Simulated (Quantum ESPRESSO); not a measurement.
## InNi2SbO6: which magnetic order is lowest

Aim: find out which collinear order of InNi2SbO6 costs least.

Calculated with Quantum ESPRESSO 7.5; PBE with U = 6 eV on Ni d (ortho-atomic projectors); plane waves with GBRV 1.5 PBE potentials, no spin-orbit coupling.

Experimental background.

“Field-induced magnetic structures in the chiral polar antiferromagnet Ni2InSbO6” (2023, arxiv:2307.09082) quotes from earlier work for Ni2InSbO6, corundum-related ordered chiral polar structure (bulk crystal): moment (ordered Ni2+ moment in the helical phase) 1.89 μB [Literature value from earlier neutron diffraction; long-wavelength helical order …].

## 1. Set-up

Symmetry: R3, No. 146, trigonal system. The conventional cell has a = 5.286 Å, b = 5.286 Å, c = 14.240 Å, α = 90.00°, β = 90.00°, γ = 120.00°. Nearest to In lie 6 O at 2.13 to 2.29 Å. Nearest to Ni lie 6 O at 2.05 to 2.15 Å. Nearest to Ni lie 6 O at 2.08 to 2.16 Å. Nearest to Sb lie 6 O at 2.00 to 2.06 Å. Nearest to O lie 1 Sb at 2.00 Å and 2 Ni at 2.08 to 2.15 Å and 1 In at 2.29 Å. O has 2 Ni at 2.05 to 2.16 Å and 1 Sb at 2.06 Å and 1 In at 2.13 Å nearest. Farther neighbours and most contacts between anions are not listed.

The cell comes from Materials Project 2023-11-01, a database of computed structures, and need not be the stable phase.

## 2. Run 1, typed as ferro ++

The signs are those of the starting moments on the seeded atoms, the atoms that are given a moment.

The input, pw.in:

```
&CONTROL
  calculation = 'scf'
  prefix = 'pwscf'
  outdir = './tmp'
  pseudo_dir = './pseudo'
  disk_io = 'nowf'
  tprnfor = .true.
  tstress = .true.
/
&SYSTEM
  ibrav = 0
  celldm(1) = 8
  nat = 10
  ntyp = 4
  ecutwfc = 40
  ecutrho = 280
  nbnd = 66
  occupations = 'smearing'
  smearing = 'fd'
  degauss = 0.00734986
  nspin = 2
  starting_magnetization(1) = 0
  starting_magnetization(2) = 0.1111
  starting_magnetization(3) = 0
  starting_magnetization(4) = 0
/
&ELECTRONS
  conv_thr = 2d-08
  electron_maxstep = 150
  mixing_beta = 0.3
/
ATOMIC_SPECIES
In    114.8180 in_pbe_v1.4.uspp.F.UPF
Ni     58.6934 ni_pbe_v1.4.uspp.F.UPF
Sb    121.7600 sb_pbe_v1.4.uspp.F.UPF
O      15.9990 o_pbe_v1.2.uspp.F.UPF
CELL_PARAMETERS alat
   0.6243546544384    0.3604713278128    1.1212377622045
  -0.6243546544384    0.3604713278128    1.1212377622045
   0.0000000000000   -0.7209426556257    1.1212377622045
ATOMIC_POSITIONS crystal
In      0.2056830000    0.2056830000    0.2056830000
Ni      0.9983680000    0.9983680000    0.9983680000
Ni      0.4931743300    0.4931743300    0.4931743300
Sb      0.6959510000    0.6959510000    0.6959510000
O       0.7864580000    0.0838620000    0.4128670000
O       0.0838620000    0.4128670000    0.7864580000
O       0.4128670000    0.7864580000    0.0838620000
O       0.3021400000    0.8828500000    0.6150450000
O       0.8828500000    0.6150450000    0.3021400000
O       0.6150450000    0.3021400000    0.8828500000
K_POINTS automatic
6 6 6 0 0 0
HUBBARD {ortho-atomic}
U Ni-3d 6.0000
```

Run with:

```bash
> OMP_NUM_THREADS=1 mpirun -n 4 pw.x -nk 4 -in pw.in > pw.out
```

Output:

```text
Program PWSCF v.7.5 starts

     Message from routine setup:
     using ibrav=0 with symmetry is DISCOURAGED, use correct ibrav instead

     K-points division:     npool     =       4
     Subspace diagonalization in iterative solution of the eigenvalue problem:

     G-vector sticks info
     --------------------
     sticks:   dense  smooth     PW     G-vecs:    dense   smooth      PW
     Sum        2109    1197    359                61349    26491    4387

     Using Slab Decomposition

     bravais-lattice index     =            0
     lattice parameter (alat)  =       8.0000  a.u.
     unit-cell volume          =     775.2129 (a.u.)^3
     number of atoms/cell      =           10
     number of atomic types    =            4
     number of electrons       =       100.00
     number of Kohn-Sham states=           66
     kinetic-energy cutoff     =      40.0000  Ry
     charge density cutoff     =     280.0000  Ry
     scf convergence threshold =      2.0E-08
     mixing beta               =       0.3000
     number of iterations used =            8  plain     mixing
     Exchange-correlation= SLA  PW   PBE  PBE
                           (   1   4   3   4   0   0   0)
     Hubbard projectors: ortho-atomic
     Hubbard parameters of DFT+U (Dudarev formulation) in eV:
     U(Ni-3d) =  6.0000

     Internal variables: lda_plus_u =T, lda_plus_u_kind = 0

     Internal variables: orbital_resolved =F, hub_pot_fix =F, apply_U = F

     celldm(1)=   8.000000  celldm(2)=   0.000000  celldm(3)=   0.000000
     celldm(4)=   0.000000  celldm(5)=   0.000000  celldm(6)=   0.000000

     crystal axes: (cart. coord. in units of alat)
               a(1) = (   0.624355   0.360471   1.121238 )
               a(2) = (  -0.624355   0.360471   1.121238 )
               a(3) = (   0.000000  -0.720943   1.121238 )

     reciprocal axes: (cart. coord. in units 2 pi/alat)
               b(1) = (  0.800827  0.462358  0.297290 )
               b(2) = ( -0.800827  0.462358  0.297290 )
               b(3) = (  0.000000 -0.924715  0.297290 )

     PseudoPot. # 1 for In read from file:
     in_pbe_v1.4.uspp.F.UPF
     Pseudo is Ultrasoft + core correction, Zval = 13.0
     Generated by new atomic code, or converted to UPF format
     Using radial grid of  889 points,  6 beta functions with:
                l(1) =   0
                l(2) =   0
                l(3) =   1
                l(4) =   1
                l(5) =   2
                l(6) =   2
     Q(r) pseudized with  6 coefficients,  rinner =    1.400   1.400   1.400
                                                       1.400   1.400

     PseudoPot. # 2 for Ni read from file:
     ni_pbe_v1.4.uspp.F.UPF
     Pseudo is Ultrasoft + core correction, Zval = 18.0
     Generated by new atomic code, or converted to UPF format
     Using radial grid of  865 points,  6 beta functions with:
                l(1) =   0
                l(2) =   0
                l(3) =   1
                l(4) =   1
                l(5) =   2
                l(6) =   2
     Q(r) pseudized with 10 coefficients,  rinner =    0.980   0.980   0.980
                                                       0.980   0.980

     PseudoPot. # 3 for Sb read from file:
     sb_pbe_v1.4.uspp.F.UPF
     Pseudo is Ultrasoft + core correction, Zval = 15.0
     Generated by new atomic code, or converted to UPF format
     Using radial grid of  891 points,  6 beta functions with:
                l(1) =   0
                l(2) =   0
                l(3) =   1
                l(4) =   1
                l(5) =   2
                l(6) =   2
     Q(r) pseudized with  8 coefficients,  rinner =    1.350   1.350   1.350
                                                       1.350   1.350

     PseudoPot. # 4 for O  read from file:
     o_pbe_v1.2.uspp.F.UPF
     Pseudo is Ultrasoft + core correction, Zval =  6.0
     Generated by new atomic code, or converted to UPF format
     Using radial grid of  737 points,  5 beta functions with:
                l(1) =   0
                l(2) =   0
                l(3) =   1
                l(4) =   1
                l(5) =   2
     Q(r) pseudized with  8 coefficients,  rinner =    0.900   0.900   0.900
                                                       0.900   0.900

     atomic species   valence    mass     pseudopotential
     In               13.00   114.81800     In( 1.00)
     Ni               18.00    58.69340     Ni( 1.00)
     Sb               15.00   121.76000     Sb( 1.00)
     O                 6.00    15.99900     O ( 1.00)

     Starting magnetic structure
     atomic species   magnetization
     In              0.000
     Ni              0.111
     Sb              0.000
     O               0.000

      3 Sym. Ops. (no inversion) found

   Cartesian axes

     site n.     atom                  positions (alat units)
         1        In     tau(   1) = (  -0.0000000  -0.0000000   0.6918586  )
         2        Ni     tau(   2) = (  -0.0000000  -0.0000000   3.3582237  )
         3        Ni     tau(   3) = (  -0.0000000  -0.0000000   1.6588970  )
         4        Sb     tau(   4) = (   0.0000000  -0.0000000   2.3409796  )
         5        O      tau(   5) = (   0.4386691   0.0160720   1.4387577  )
         6        O      tau(   6) = (  -0.2054158  -0.3879346   1.4387577  )
         7        O      tau(   7) = (  -0.2332533   0.3718626   1.4387577  )
         8        O      tau(   8) = (  -0.3625690  -0.0162573   2.0182672  )
         9        O      tau(   9) = (   0.1672053   0.3221226   2.0182672  )
        10        O      tau(  10) = (   0.1953637  -0.3058653   2.0182672  )

     number of k points=    40  Fermi-Dirac smearing, width (Ry)=  0.0073
                       cart. coord. in units 2pi/alat
        k(    1) = (   0.0000000   0.0000000   0.0000000), wk =   0.0046296
        k(    2) = (   0.0000000  -0.1541192   0.0495484), wk =   0.0277778
        k(    3) = (   0.0000000  -0.3082384   0.0990968), wk =   0.0277778
        k(    4) = (   0.0000000   0.4623576  -0.1486452), wk =   0.0138889
        k(    5) = (  -0.1334711  -0.0770596   0.0990968), wk =   0.0277778
        [... 35 further k-points ...]

     Dense  grid:    61349 G-vectors     FFT dimensions: (  60,  60,  60)

     Smooth grid:    26491 G-vectors     FFT dimensions: (  45,  45,  45)

     Check: negative core charge=   -0.000007
     Generating pointlists ...
     new r_m :   0.2073 (alat units)  1.6584 (a.u.) for type    1
     new r_m :   0.1999 (alat units)  1.5992 (a.u.) for type    2
     new r_m :   0.1953 (alat units)  1.5627 (a.u.) for type    3
     new r_m :   0.1953 (alat units)  1.5627 (a.u.) for type    4

     Initial potential from superposition of free atoms

     starting charge      93.5000, renormalised to     100.0000

     STARTING HUBBARD OCCUPATIONS:

     =================== HUBBARD OCCUPATIONS ===================
     ------------------------ ATOM    2 ------------------------
     Tr[ns(  2)] (up, down, total) =   5.00000  3.00000  8.00000
     Atomic magnetic moment for atom   2 =   2.00000
     [... lines left out ...]
     ------------------------ ATOM    3 ------------------------
     Tr[ns(  3)] (up, down, total) =   5.00000  3.00000  8.00000
     Atomic magnetic moment for atom   3 =   2.00000
     [... lines left out ...]
     Number of occupied Hubbard levels =   16.0000

     Atomic wfc used for Hubbard projectors are orthogonalized

     Starting wfcs are   68 randomized atomic wfcs

     Self-consistent Calculation

     iteration #  1     ecut=    40.00 Ry     beta= 0.30
     Davidson diagonalization with overlap
     ethr =  1.00E-02,  avg # of iterations =  4.1

     =================== HUBBARD OCCUPATIONS ===================
     ------------------------ ATOM    2 ------------------------
     Tr[ns(  2)] (up, down, total) =   2.65006  0.24772  2.89779
     Atomic magnetic moment for atom   2 =   2.40234
     [... lines left out ...]
     ------------------------ ATOM    3 ------------------------
     Tr[ns(  3)] (up, down, total) =   2.93500  0.27927  3.21427
     Atomic magnetic moment for atom   3 =   2.65573
     [... lines left out ...]
     Number of occupied Hubbard levels =    6.1121

     total energy              =   -1176.36225131 Ry
     estimated scf accuracy    <      64.85859499 Ry

     total magnetization       =     5.69 Bohr mag/cell
     absolute magnetization    =     5.96 Bohr mag/cell

     iteration #  2     ecut=    40.00 Ry     beta= 0.30
     Davidson diagonalization with overlap
     ethr =  1.00E-02,  avg # of iterations =  3.0

     total energy              =   -1196.41231201 Ry
     estimated scf accuracy    <      38.93742593 Ry

     total magnetization       =     0.15 Bohr mag/cell
     absolute magnetization    =     0.40 Bohr mag/cell

     iteration #  3     ecut=    40.00 Ry     beta= 0.30
     Davidson diagonalization with overlap
     ethr =  1.00E-02,  avg # of iterations =  2.0

     total energy              =   -1196.47727504 Ry
     estimated scf accuracy    <       8.78367743 Ry

     total magnetization       =     1.65 Bohr mag/cell
     absolute magnetization    =     1.65 Bohr mag/cell

     [... further iterations left out ...]

     iteration # 22     ecut=    40.00 Ry     beta= 0.30
     Davidson diagonalization with overlap
     ethr =  1.19E-10,  avg # of iterations =  1.4

     total energy              =   -1198.54723558 Ry
     estimated scf accuracy    <       0.00000008 Ry

     total magnetization       =     4.00 Bohr mag/cell
     absolute magnetization    =     4.07 Bohr mag/cell

     iteration # 23     ecut=    40.00 Ry     beta= 0.30
     Davidson diagonalization with overlap
     ethr =  7.59E-11,  avg # of iterations =  1.9

     total energy              =   -1198.54723583 Ry
     estimated scf accuracy    <       0.00000004 Ry

     total magnetization       =     4.00 Bohr mag/cell
     absolute magnetization    =     4.07 Bohr mag/cell

     iteration # 24     ecut=    40.00 Ry     beta= 0.30
     Davidson diagonalization with overlap
     ethr =  4.45E-11,  avg # of iterations =  1.8

     total energy              =   -1198.54723593 Ry
     estimated scf accuracy    <       0.00000002 Ry

     total magnetization       =     4.00 Bohr mag/cell
     absolute magnetization    =     4.07 Bohr mag/cell

     iteration # 25     ecut=    40.00 Ry     beta= 0.30
     Davidson diagonalization with overlap
     ethr =  2.20E-11,  avg # of iterations =  2.0

     Magnetic moment per site  (integrated on atomic sphere of radius R)
     atom   1 (R=0.207)  charge=  9.3123  magn=  0.0003
     atom   2 (R=0.200)  charge= 15.5128  magn=  1.7159
     atom   3 (R=0.200)  charge= 15.4985  magn=  1.7193
     atom   4 (R=0.195)  charge= 10.0946  magn=  0.0008
     atom   5 (R=0.195)  charge=  5.5036  magn=  0.0672
     atom   6 (R=0.195)  charge=  5.5036  magn=  0.0672
     atom   7 (R=0.195)  charge=  5.5036  magn=  0.0672
     atom   8 (R=0.195)  charge=  5.5225  magn=  0.0728
     atom   9 (R=0.195)  charge=  5.5225  magn=  0.0728
     atom  10 (R=0.195)  charge=  5.5225  magn=  0.0728

     End of self-consistent calculation

     =================== HUBBARD OCCUPATIONS ===================
     ------------------------ ATOM    2 ------------------------
     Tr[ns(  2)] (up, down, total) =   4.97916  3.23212  8.21128
     Atomic magnetic moment for atom   2 =   1.74705
     [... lines left out ...]
     ------------------------ ATOM    3 ------------------------
     Tr[ns(  3)] (up, down, total) =   4.97957  3.22321  8.20278
     Atomic magnetic moment for atom   3 =   1.75636
     [... lines left out ...]
     Number of occupied Hubbard levels =   16.4141

     [... lines left out ...]
     the Fermi energy is    10.6345 ev

!    total energy              =   -1198.54723610 Ry
     estimated scf accuracy    <          8.0E-09 Ry
     smearing contrib. (-TS)   =      -0.00001458 Ry
     internal energy E=F+TS    =   -1198.54722152 Ry

     The total energy is F=E-TS. E is the sum of the following terms:
     one-electron contribution =    -672.14007287 Ry
     hartree contribution      =     400.30446564 Ry
     xc contribution           =    -197.23896720 Ry
     ewald contribution        =    -729.59168876 Ry
     Hubbard energy            =       0.11904166 Ry

     total magnetization       =     4.00 Bohr mag/cell
     absolute magnetization    =     4.07 Bohr mag/cell

     convergence has been achieved in  25 iterations

     Forces acting on atoms (cartesian axes, Ry/au):

     atom    1 type  1   force =     0.00000000    0.00000000    0.00230158
     atom    2 type  2   force =     0.00000000   -0.00000000   -0.00238253
     atom    3 type  2   force =    -0.00000000    0.00000000   -0.00540511
     atom    4 type  3   force =     0.00000000    0.00000000    0.00567816
     atom    5 type  4   force =     0.00157237    0.00094552    0.00314654
     atom    6 type  4   force =     0.00003266   -0.00183447    0.00314654
     atom    7 type  4   force =    -0.00160503    0.00088895    0.00314654
     atom    8 type  4   force =    -0.00507387    0.00641627   -0.00321058
     atom    9 type  4   force =     0.00809359    0.00118597   -0.00321058
     atom   10 type  4   force =    -0.00301972   -0.00760224   -0.00321058

     Total force =     0.018544     Total SCF correction =     0.000136

     Computing stress (Cartesian axis) and pressure

          total   stress  (Ry/bohr**3)                   (kbar)     P=        5.00
   0.00003912   0.00000000   0.00000000            5.75        0.00        0.00
  -0.00000000   0.00003912   0.00000000           -0.00        5.75        0.00
   0.00000000   0.00000000   0.00002374            0.00        0.00        3.49

=------------------------------------------------------------------------------=
   JOB DONE.
=------------------------------------------------------------------------------=
```

Elapsed: 4.4 min, on 4 MPI ranks of Arm Neoverse V2, shared host; peak memory 1 GiB; 18 min of CPU time.

Spin moment in the atom's sphere by atom:

| atom | spin moment in the atom's sphere (μB) |
| --- | --- |
| In1 | 0.00 |
| Ni2 | 1.72 |
| Ni3 | 1.72 |
| Sb4 | 0.00 |
| O5 | 0.07 |
| O6 | 0.07 |
| O7 | 0.07 |
| O8 | 0.07 |
| O9 | 0.07 |
| O10 | 0.07 |

Read from the output:

* smearing term TS: 1.98e-4 eV
* pressure: 0.5001 GPa
* magnetization: 4 μB
* absolute magnetization: 4.07 μB
* final state: ferromagnetic

(Continued in part 2 of 3.)

[Logs and program files are shortened in this print: banners, set-up blocks, solver, clock and traceback lines can be left out without a mark of their own.]

[Logs are printed without paths, hosts, clocks, repeated set-up lines and the standing remarks that a program may print on its own settings, such as how far it seeks lower states.]

[Hosts, paths, dates, database ids (printed as entryN), source tags and the programs' standing remarks are cut or masked in the printed files.]

[Where a cell is said to come from a database of computed structures, the database is the Materials Project.]
